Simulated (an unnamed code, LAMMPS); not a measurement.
# Amorphous Si0.8Ge0.2 (141 atoms): geometry optimisation

Wanted: the relaxed structure of amorphous Si0.8Ge0.2 (141 atoms) and its electronic structure.

Program: the unnamed code. Level of theory: Kohn-Sham DFT, PBE, PAW (set soft_2), plane waves. Results are calculated unless marked as measured.

This is a report of a sequence of runs, with most program output left out.

### Step 1. Starting point

The cell holds 141 atoms: 113 Si and 28 Ge. Cell: a = 14.380 Å, b = 14.380 Å, c = 14.380 Å, α = 90.0°, β = 90.0°, γ = 90.0°. 141 atoms (113 Si, 28 Ge) placed at random at 2.91 g/cm³, melted at 3500 K for 10 ps at fixed volume with the Tersoff potential (Tersoff, Phys. Rev. B 39, 5566 (1989)). Quenched from 3500 K to 300 K at 10 K/ps and fixed volume, held 5 ps, then minimised at fixed cell.

Before any run, some limits are plain. The quench rate of 10 K/ps is many orders above laboratory rates, so the cell is likely richer in defects and strain than a real sample. The network of bonds at the start is that of the classical potential that made the cell. Only the Γ point is sampled, in a cell whose shortest periodic width is 14 Å.

### Step 2. The classical run that made the cell

A classical potential makes the cell.

This step: classical MD, Tersoff potential (Tersoff, Phys. Rev. B 39, 5566 (1989)) (LAMMPS 22 Jul 2025 - Update 4).

The input, in.lmp:

```
# melt-quench of Si113Ge28
units metal
atom_style atomic
boundary p p p
region box block 0 14.3798 0 14.3798 0 14.3798
create_box 2 box
mass 1 28.0850   # Si
mass 2 72.6300   # Ge
create_atoms 1 random 113 702707 NULL overlap 1.99 maxtry 2000
create_atoms 2 random 28 702714 NULL overlap 1.99 maxtry 2000
pair_style tersoff
pair_coeff * * SiCGe.tersoff Si(D) Ge
neigh_modify delay 0 every 1 check yes
thermo_style custom step time temp pe press density
thermo_modify norm yes
timestep 0.001
thermo 100
min_style cg
minimize 1e-4 1e-4 200 2000
reset_timestep 0
velocity all create 3500 702708 mom yes dist gaussian
fix lim all nve/limit 0.05
fix lan all langevin 3500 3500 0.1 702709 zero yes
thermo 500
run 1000 post no
unfix lim
unfix lan
thermo 1666
fix md all nvt temp 3500 3500 0.1
run 10000 post no
unfix md
thermo 32000
fix md all nvt temp 3500 300 0.1
run 320000 post no
unfix md
thermo 2500
fix md all nvt temp 300 300 0.1
run 5000 post no
unfix md
thermo 100
min_style cg
minimize 0 1e-3 2000 20000
write_dump all custom glass.dump id type xs ys zs modify sort id
```

On the command line:

```sh
$ lmp -in in.lmp -log none -nocite
```

### Step 3. Single point at the start

The forces at the start show how far the geometry lies from a minimum of this functional.

The input, input.yaml:

```yaml
crystal:
  lattice:
    - [14.3798, 0.0, 0.0]
    - [0.0, 14.3798, 0.0]
    - [0.0, 0.0, 14.3798]
  atoms:
    - { symbol: Si, position: [0.07589, 0.14971, 0.41332] }
    - { symbol: Si, position: [0.13246, 0.64311, 0.41429] }
    - { symbol: Si, position: [0.58541, 0.59978, 0.58759] }
    - { symbol: Si, position: [0.05745, 0.29953, 0.34614] }
    - { symbol: Si, position: [0.74258, 0.94668, 0.21614] }
    - { symbol: Si, position: [0.4379, 0.83945, 0.98947] }
    - { symbol: Si, position: [0.91545, 0.35099, 0.28496] }
    - { symbol: Si, position: [0.09072, 0.09958, 0.69401] }
    - { symbol: Si, position: [0.29767, 0.08366, 0.96682] }
    - { symbol: Si, position: [0.16472, 0.32612, 0.22946] }
    - { symbol: Si, position: [0.34497, 0.09348, 0.81198] }
    - { symbol: Si, position: [0.43791, 0.61268, 0.36984] }
    - { symbol: Si, position: [0.82315, 0.36499, 0.53106] }
    - { symbol: Si, position: [0.30945, 0.36398, 0.97556] }
    - { symbol: Si, position: [0.1346, 0.05198, 0.96] }
    - { symbol: Si, position: [0.16609, 0.92604, 0.18356] }
    - { symbol: Si, position: [0.6017, 0.77536, 0.60684] }
    - { symbol: Si, position: [0.69588, 0.06985, 0.32694] }
    - { symbol: Si, position: [0.21393, 0.8017, 0.56834] }
    - { symbol: Si, position: [0.64819, 0.20409, 0.2205] }
    - { symbol: Si, position: [0.11347, 0.82382, 0.43022] }
    - { symbol: Si, position: [0.17392, 0.80757, 0.06996] }
    - { symbol: Si, position: [0.88181, 0.09793, 0.86632] }
    - { symbol: Si, position: [0.96583, 0.71714, 0.61673] }
    - { symbol: Si, position: [0.44508, 0.20152, 0.29069] }
    - { symbol: Si, position: [0.46222, 0.26228, 0.64829] }
    - { symbol: Si, position: [0.54689, 0.47016, 0.33481] }
    - { symbol: Si, position: [0.95683, 0.98262, 0.64122] }
    - { symbol: Si, position: [0.26738, 0.56982, 0.2133] }
    - { symbol: Si, position: [0.60104, 0.9277, 0.5428] }
    - { symbol: Si, position: [0.43513, 0.77156, 0.58216] }
    - { symbol: Si, position: [0.32244, 0.0395, 0.55315] }
    [... 103 atom lines left out ...]
    - { symbol: Ge, position: [0.28177, 0.50272, 0.71366] }
    - { symbol: Ge, position: [0.2304, 0.68138, 0.89067] }
    - { symbol: Ge, position: [0.69628, 0.97542, 0.7862] }
    - { symbol: Ge, position: [0.68063, 0.29193, 0.58715] }
    - { symbol: Ge, position: [0.07791, 0.67011, 0.06107] }
    - { symbol: Ge, position: [0.6922, 0.34933, 0.99945] }
kpoints:
  mp_grid: { grid: [1, 1, 1] }
hamiltonian:
  xc: pbe
scf:
  occupations: { method: gaussian, width: 0.025 }
output:
  forces: true
```

On the command line:

```sh
$ dft run input.yaml --threads 4 --pin off --max-ram 8192MiB --backend cpu --events-out ev --progress --plain --runs-dir out
```

Elapsed: 42 s, on 4 threads of Arm Neoverse V2, shared host; peak memory 4.2 GiB.

Read from the output:

- free energy: -192069.1766 eV
- free energy per atom: -1362.1927 eV/atom
- SCF cycles: 12
- r.m.s. force component: 0.2309 eV/Å
- longest force: 1.115 eV/Å
- Fermi energy: 6.644 eV

The r.m.s. force component of 0.23 eV/Å sets the starting point.

Neighbours are counted within 2.83 Å (Si-Si), 2.83 Å (Si-Ge), 2.98 Å (Ge-Ge).

Length of the force by element and coordination:

```tsv
element	coordination	atoms	mean length of the force (eV/Å)	spread	least	most
Ge	all	28	0.360	0.175	0.110	0.835
Ge	4	26	0.361	0.181	0.110	0.835
Ge	5	2	0.339	0.0631	0.276	0.402
Si	all	113	0.355	0.184	0.0288	1.12
Si	3	1	0.284	0	0.284	0.284
Si	4	97	0.349	0.188	0.0288	1.12
Si	5	15	0.401	0.151	0.176	0.651
```

### Step 4. Relaxation

With the cell held, the atoms are moved downhill towards a nearby minimum.

Edit input.yaml of step 3 so:

```diff
@@ -15 +15,4 @@
   forces: true
+relax:
+  f_tol: 0.05
+  max_steps: 120
```

The job ended after 13 min (4 threads; peak memory 4.2 GiB; 50 min of CPU time).

Step by step (22 of 28):

```tsv
step	energy less that of the first step (eV)	largest force component (eV/Å)
1	0.0000	0.8687
2	-1.7714	0.4316
4	-3.0223	0.3493
5	-3.3321	0.2897
6	-3.5256	0.4837
7	-3.6975	0.3391
9	-3.8781	0.4459
10	-3.9517	0.2298
11	-4.0413	0.1813
13	-4.2602	0.1273
14	-4.3466	0.2204
15	-4.4173	0.3305
16	-4.5125	0.3421
18	-4.6477	0.1150
19	-4.6663	0.0929
20	-4.6703	0.0678
22	-4.6984	0.0963
23	-4.7370	0.1391
24	-4.7700	0.1369
25	-4.7880	0.1580
27	-4.8125	0.0684
28	-4.8200	0.0359
```

The atoms that moved most (Å):

```tsv
atom	dx	dy	dz	length
Si96	1.150	-0.292	-0.586	1.324
Si102	-0.238	-1.081	0.520	1.223
Si76	-0.228	-0.271	1.034	1.092
Ge126	0.394	-0.745	0.266	0.883
Ge122	-0.345	0.456	-0.630	0.851
Si48	0.434	0.098	-0.631	0.772
Si110	-0.498	-0.515	-0.276	0.768
Si89	0.235	-0.688	-0.164	0.746
```

The relaxation changed the energy by -34.2 meV/atom, and atoms moved by 0.37 Å r.m.s., 1.3 Å at most.

### Step 5. Local order after relaxation

Bonds before and after, by the cutoffs listed below:

```tsv
pair	bonds before	bonds after	mean before (Å)	mean after (Å)	spread before (Å)	spread after (Å)
Si-Si	187	182	2.406	2.383	0.073	0.061
Si-Ge	92	92	2.440	2.442	0.067	0.061
Ge-Ge	11	9	2.505	2.532	0.081	0.043
```

Density 2.91 g/cm³, 21.09 Å³ an atom.

Pair distribution functions g(r), in bins of 0.2 Å:

```tsv
r (Å)	total	Si-Si	Si-Ge	Ge-Ge
2.20	0.05	0.07	0.00	0.00
2.40	5.30	5.68	5.08	0.98
2.60	0.44	0.17	0.63	3.24
2.80	0.09	0.02	0.19	0.38
3.00	0.04	0.02	0.08	0.00
3.20	0.18	0.18	0.18	0.29
3.40	0.52	0.54	0.35	1.53
3.60	1.42	1.52	1.29	0.72
3.80	1.96	1.90	2.14	1.69
4.00	1.95	1.97	1.94	1.70
4.20	1.20	1.21	1.21	1.01
4.40	0.95	0.96	0.89	1.41
4.60	0.70	0.65	0.76	0.99
4.80	0.80	0.74	0.88	1.18
5.00	0.67	0.68	0.66	0.60
5.20	0.81	0.84	0.75	1.00
5.40	1.01	1.04	0.99	0.72
5.60	1.11	1.06	1.21	1.07
5.80	1.25	1.36	1.10	0.54
6.00	1.06	1.07	1.04	1.10
6.20	0.94	0.88	1.10	0.71
6.40	0.85	0.81	0.90	1.03
6.60	0.81	0.87	0.70	0.69
6.80	1.00	1.03	0.91	1.11
7.00	1.05	1.02	1.12	1.05
```

Bonds by pair of elements; cutoffs follow the first minimum of g(r), held within bounds set by covalent radii, and pairs that aren't listed don't count as bonded:

```tsv
pair A-B	cutoff (Å)	bonds	mean length (Å)	spread (Å)	shortest (Å)	B about A	A about B
Si-Si	2.93	182	2.38	0.061	2.29	3.22	3.22
Si-Ge	2.77	92	2.44	0.061	2.34	0.814	3.29
Ge-Ge	2.77	9	2.53	0.043	2.47	0.643	0.643
```

How many atoms have how many bonded neighbours:

```tsv
element	mean	3	4	5
Ge	3.93	2	26	0
Si	4.04	4	101	8
```

Bond angles (no mean is given where the spread exceeds 20°):

```tsv
angle	count	mean (°)	spread (°)
Si-Si-Si	442	109	14.7
Ge-Si-Si	223	108	12.5
Si-Ge-Si	115	109	12.8
Ge-Ge-Si	41	108	12.3
Ge-Si-Ge	33	106	18.5
```

Bond length by coordination (bonds to H left out):

```tsv
element	coordination	atoms	mean bond length (Å)
Ge	3	2	2.54
Ge	4	26	2.45
Si	3	4	2.40
Si	4	101	2.39
Si	5	8	2.46
```

Rings of the network by King's shortest-path rule, up to 12 atoms, one path for each pair of neighbours; H, halogens, alkali and alkaline-earth atoms are left out, and the last column divides by all other atoms, bonded or not:

```tsv
ring size (atoms)	rings	per network atom
3	4	0.028
4	8	0.057
5	68	0.482
6	101	0.716
7	66	0.468
8	8	0.057
9	1	0.007
```

First main peaks of g(r), for some of the pairs, lie near 2.4 Å (Si-Si), 2.4 Å (Si-Ge) and 2.5 Å (Ge-Ge). With the cutoffs above, 93 % of Ge atoms have 4 and 89 % of Si atoms have 4 bonded neighbours. The Si-Si-Si angle averages 109° with a spread of 15°. Rings of 6 atoms are the most common (39 % of those counted); sizes run from 3 to 9.

### Step 6. Single point at the relaxed geometry

One more single point at the end of the walk gives the fuller output and checks the residual forces.

The input, input.yaml:

```yaml
crystal:
  lattice:
    - [14.3798, 0.0, 0.0]
    - [0.0, 14.3798, 0.0]
    - [0.0, 0.0, 14.3798]
  atoms:
    - { symbol: Si, position: [0.07767, 0.12567, 0.41278] }
    - { symbol: Si, position: [0.11449, 0.63921, 0.41901] }
    - { symbol: Si, position: [0.56739, 0.56552, 0.59394] }
    - { symbol: Si, position: [0.04874, 0.27778, 0.3474] }
    - { symbol: Si, position: [0.75562, 0.93588, 0.19797] }
    - { symbol: Si, position: [0.441, 0.84166, 0.98687] }
    - { symbol: Si, position: [0.9041, 0.33472, 0.28647] }
    - { symbol: Si, position: [0.12734, 0.12221, 0.71444] }
    - { symbol: Si, position: [0.30673, 0.08794, 0.9619] }
    - { symbol: Si, position: [0.15921, 0.32528, 0.23646] }
    - { symbol: Si, position: [0.35806, 0.1019, 0.8083] }
    - { symbol: Si, position: [0.43263, 0.62686, 0.38674] }
    - { symbol: Si, position: [0.84312, 0.34751, 0.53957] }
    - { symbol: Si, position: [0.32142, 0.37506, 0.98169] }
    - { symbol: Si, position: [0.14577, 0.05058, 0.96472] }
    - { symbol: Si, position: [0.17874, 0.92301, 0.19253] }
    - { symbol: Si, position: [0.6024, 0.79334, 0.59908] }
    - { symbol: Si, position: [0.71707, 0.05587, 0.30037] }
    - { symbol: Si, position: [0.19461, 0.77221, 0.57079] }
    - { symbol: Si, position: [0.65314, 0.185, 0.21115] }
    - { symbol: Si, position: [0.09042, 0.8164, 0.43654] }
    - { symbol: Si, position: [0.1775, 0.8094, 0.07435] }
    - { symbol: Si, position: [0.899, 0.11037, 0.86172] }
    - { symbol: Si, position: [0.95025, 0.71419, 0.61708] }
    - { symbol: Si, position: [0.4451, 0.21789, 0.29335] }
    - { symbol: Si, position: [0.45579, 0.29214, 0.6388] }
    - { symbol: Si, position: [0.52755, 0.49316, 0.34962] }
    - { symbol: Si, position: [0.93123, 0.98939, 0.61902] }
    - { symbol: Si, position: [0.25932, 0.57644, 0.22278] }
    - { symbol: Si, position: [0.59082, 0.94123, 0.53439] }
    - { symbol: Si, position: [0.44009, 0.78226, 0.57948] }
    - { symbol: Si, position: [0.32461, 0.04813, 0.55604] }
    [... 103 atom lines left out ...]
    - { symbol: Ge, position: [0.26717, 0.50609, 0.72756] }
    - { symbol: Ge, position: [0.2373, 0.67931, 0.88588] }
    - { symbol: Ge, position: [0.71185, 0.99707, 0.76557] }
    - { symbol: Ge, position: [0.68754, 0.30239, 0.58465] }
    - { symbol: Ge, position: [0.07891, 0.67034, 0.06562] }
    - { symbol: Ge, position: [0.6881, 0.35017, 0.99975] }
kpoints:
  mp_grid: { grid: [1, 1, 1] }
hamiltonian:
  xc: pbe
scf:
  occupations: { method: gaussian, width: 0.025 }
output:
  forces: true
  stress: true
  populations: intrinsic
  dos:
    method: { smearing: { sigma: 0.1 } }
    de: 0.1
    projected: { site_lists: { Ge: [Ge], Si: [Si] } }
  eigenvalues: true
  write_density: true
  write_potential: true
  volumetric_format: npy
  elf: true
```

Elapsed: 75 s, on 4 threads; peak memory 4.3 GiB; 4.9 min of CPU time.

Read from the output:

```
free energy                                      : -192073.9965 eV
free energy per atom                             : -1362.2269 eV/atom
SCF cycles                                       : 10
pressure                                         : 0.4938 GPa
r.m.s. force component                           : 0.00518 eV/Å
longest force                                    : 0.03972 eV/Å
Fermi energy                                     : 6.627 eV
gap (highest filled to lowest empty level) : 0.1716 eV
```

Intrinsic-atomic-orbital charges by element and coordination:

```tsv
element	coordination	atoms	mean charge (e)	spread	least	most
Ge	all	28	-0.0557	0.0236	-0.101	-0.0079
Ge	3	2	-0.0575	0.0347	-0.0922	-0.0228
Ge	4	26	-0.0556	0.0225	-0.101	-0.0079
Si	all	113	0.0138	0.0336	-0.189	0.0888
Si	3	4	-0.0732	0.0805	-0.189	0.008
Si	4	101	0.0159	0.0239	-0.0451	0.0888
Si	5	8	0.0305	0.0369	-0.0546	0.0717
```

Density of states as counts of states in windows of 0.5 eV (from the Fermi level), total and the larger projections:

```tsv
from (eV)	to (eV)	total	Si p	Si s	Ge p	Ge s
-10	-9.5	24.1	6.3	12.2	1.4	4.1
-9.5	-9	26.7	7.4	13.9	1.7	3.6
-9	-8.5	18.1	5.5	8.9	1.1	2.4
-8.5	-8	14.6	4.8	6.8	1.1	1.7
-8	-7.5	17.6	5.9	7.9	1.5	2.2
-7.5	-7	18.5	6.9	8.0	1.4	2.0
-7	-6.5	17.9	7.2	7.4	1.6	1.5
-6.5	-6	18.8	8.5	7.0	1.7	1.5
-6	-5.5	20.3	10.2	6.5	2.1	1.3
-5.5	-5	20.4	11.3	5.5	2.4	1.1
-5	-4.5	18.8	11.8	3.5	2.7	0.7
-4.5	-4	26.6	18.9	2.7	4.2	0.5
-4	-3.5	35.6	26.0	2.8	5.8	0.7
-3.5	-3	35.8	26.6	2.5	5.8	0.6
-3	-2.5	42.7	31.5	2.4	7.7	0.6
-2.5	-2	40.4	29.7	1.9	7.9	0.4
-2	-1.5	41.3	30.4	1.8	8.0	0.4
-1.5	-1	35.9	25.8	1.5	7.6	0.3
-1	-0.5	16.8	11.8	1.1	3.3	0.3
-0.5	0	8.8	5.6	0.9	1.5	0.4
0	0.5	12.5	7.0	2.0	2.1	0.7
0.5	1	21.6	11.0	4.5	2.8	1.5
1	1.5	36.4	18.4	7.3	4.6	2.1
1.5	2	39.0	20.1	7.0	5.1	1.7
2	2.5	43.9	23.2	6.9	5.6	1.4
2.5	3	45.2	23.3	6.3	6.1	1.2
```

Between -25 and -10 eV lie 345 more states.

The levels nearest the highest filled one (over half full), pooled over k-points and spins:

```tsv
level less the highest filled one (eV)	occupation
-0.470	2
-0.407	2
-0.320	2
-0.225	2
-0.103	2
0	2
0.172	0
0.265	0
0.348	0
0.420	0
0.542	0
0.584	0
```

Mean intrinsic-atomic-orbital charges: Ge -0.06, Si +0.01 e. Charges this small depend on the projection, at times even in sign. Within 0.4 eV of the Fermi level the largest share is Si p (62 % of the projected weight).

Local excerpt of 12 atoms (numbers count through the whole input) about Si111, which has 5 bonded neighbours where the commonest count for Si is 4; x, y, z are measured from there.

```tsv
atom	x	y	z	distance (Å)	bonds	intrinsic-atomic-orbital charge (e)
Si111	0.00	0.00	0.00	0.00	5	0.05
Si54	2.13	0.00	1.23	2.45	4	0.00
Si106	-1.90	-0.81	-1.34	2.46	4	0.04
Ge131	0.29	2.42	-0.64	2.52	4	-0.04
Ge138	1.07	-1.35	-1.88	2.55	4	-0.01
Ge121	-1.22	-0.35	2.31	2.63	3	-0.09
Ge127	2.48	1.91	-1.75	3.59	4	-0.04
Si68	1.65	1.80	2.69	3.64	4	0.01
Ge117	-0.99	-0.42	-3.59	3.75	4	-0.07
Si23	3.76	0.28	-0.50	3.81	4	0.01
Si81	1.26	0.79	-3.55	3.85	5	0.03
Si38	-2.18	-3.10	-0.94	3.90	4	0.03
```

The column of bonds counts only the pairs Si-Si within 2.93 Å, Si-Ge within 2.77 Å, Ge-Ge within 2.77 Å; other neighbours, such as metal atoms beside each other in a compound, aren't counted, and periodic images can show an atom twice.

### Step 7. Outcome

* energy change in the relaxation: -34.18 meV/atom
* r.m.s. displacement: 0.3688 Å
* largest displacement: 1.324 Å
* free energy per atom: -1362.2269 eV/atom
* pressure: 0.4938 GPa
* r.m.s. force component: 0.00518 eV/Å
* gap (highest filled to lowest empty level): 0.1716 eV
* wall time of the 3 DFT runs: 15 min

In words: Relaxation lowers the energy by 34.2 meV/atom and moves atoms by 0.37 Å r.m.s.; the r.m.s. force component goes from 0.23 to 0.0052 eV/Å. By the final cutoffs 13 of 290 bonded pairs parted and 6 joined. First to last step the energy falls by 4.820 eV; the largest move, 1.32 Å, is that of Si96. The Ge-Ge bonds go from 2.505 Å (spread 0.081) to 2.532 Å (spread 0.043), and their number from 11 to 9. With the cutoffs above, 93 % of Ge atoms have 4 and 89 % of Si atoms have 4 bonded neighbours. The highest filled and lowest empty levels differ by 0.172 eV (at Γ alone); a semilocal functional tends to put such gaps too low. In a disordered cell it changes from sample to sample, and tail or defect levels can set it.

Caveats: The starting topology of bonds comes from the classical model; in DFT 13 of its 290 bonded pairs passed out of the cutoffs and 6 came within them.

[Logs are printed without paths, hosts, clocks, repeated set-up lines and the standing remarks that a program may print on its own settings, such as how far it seeks lower states.]

[Hosts, paths, dates, database ids (printed as entryN), source tags and the programs' standing remarks are cut or masked in the printed files.]
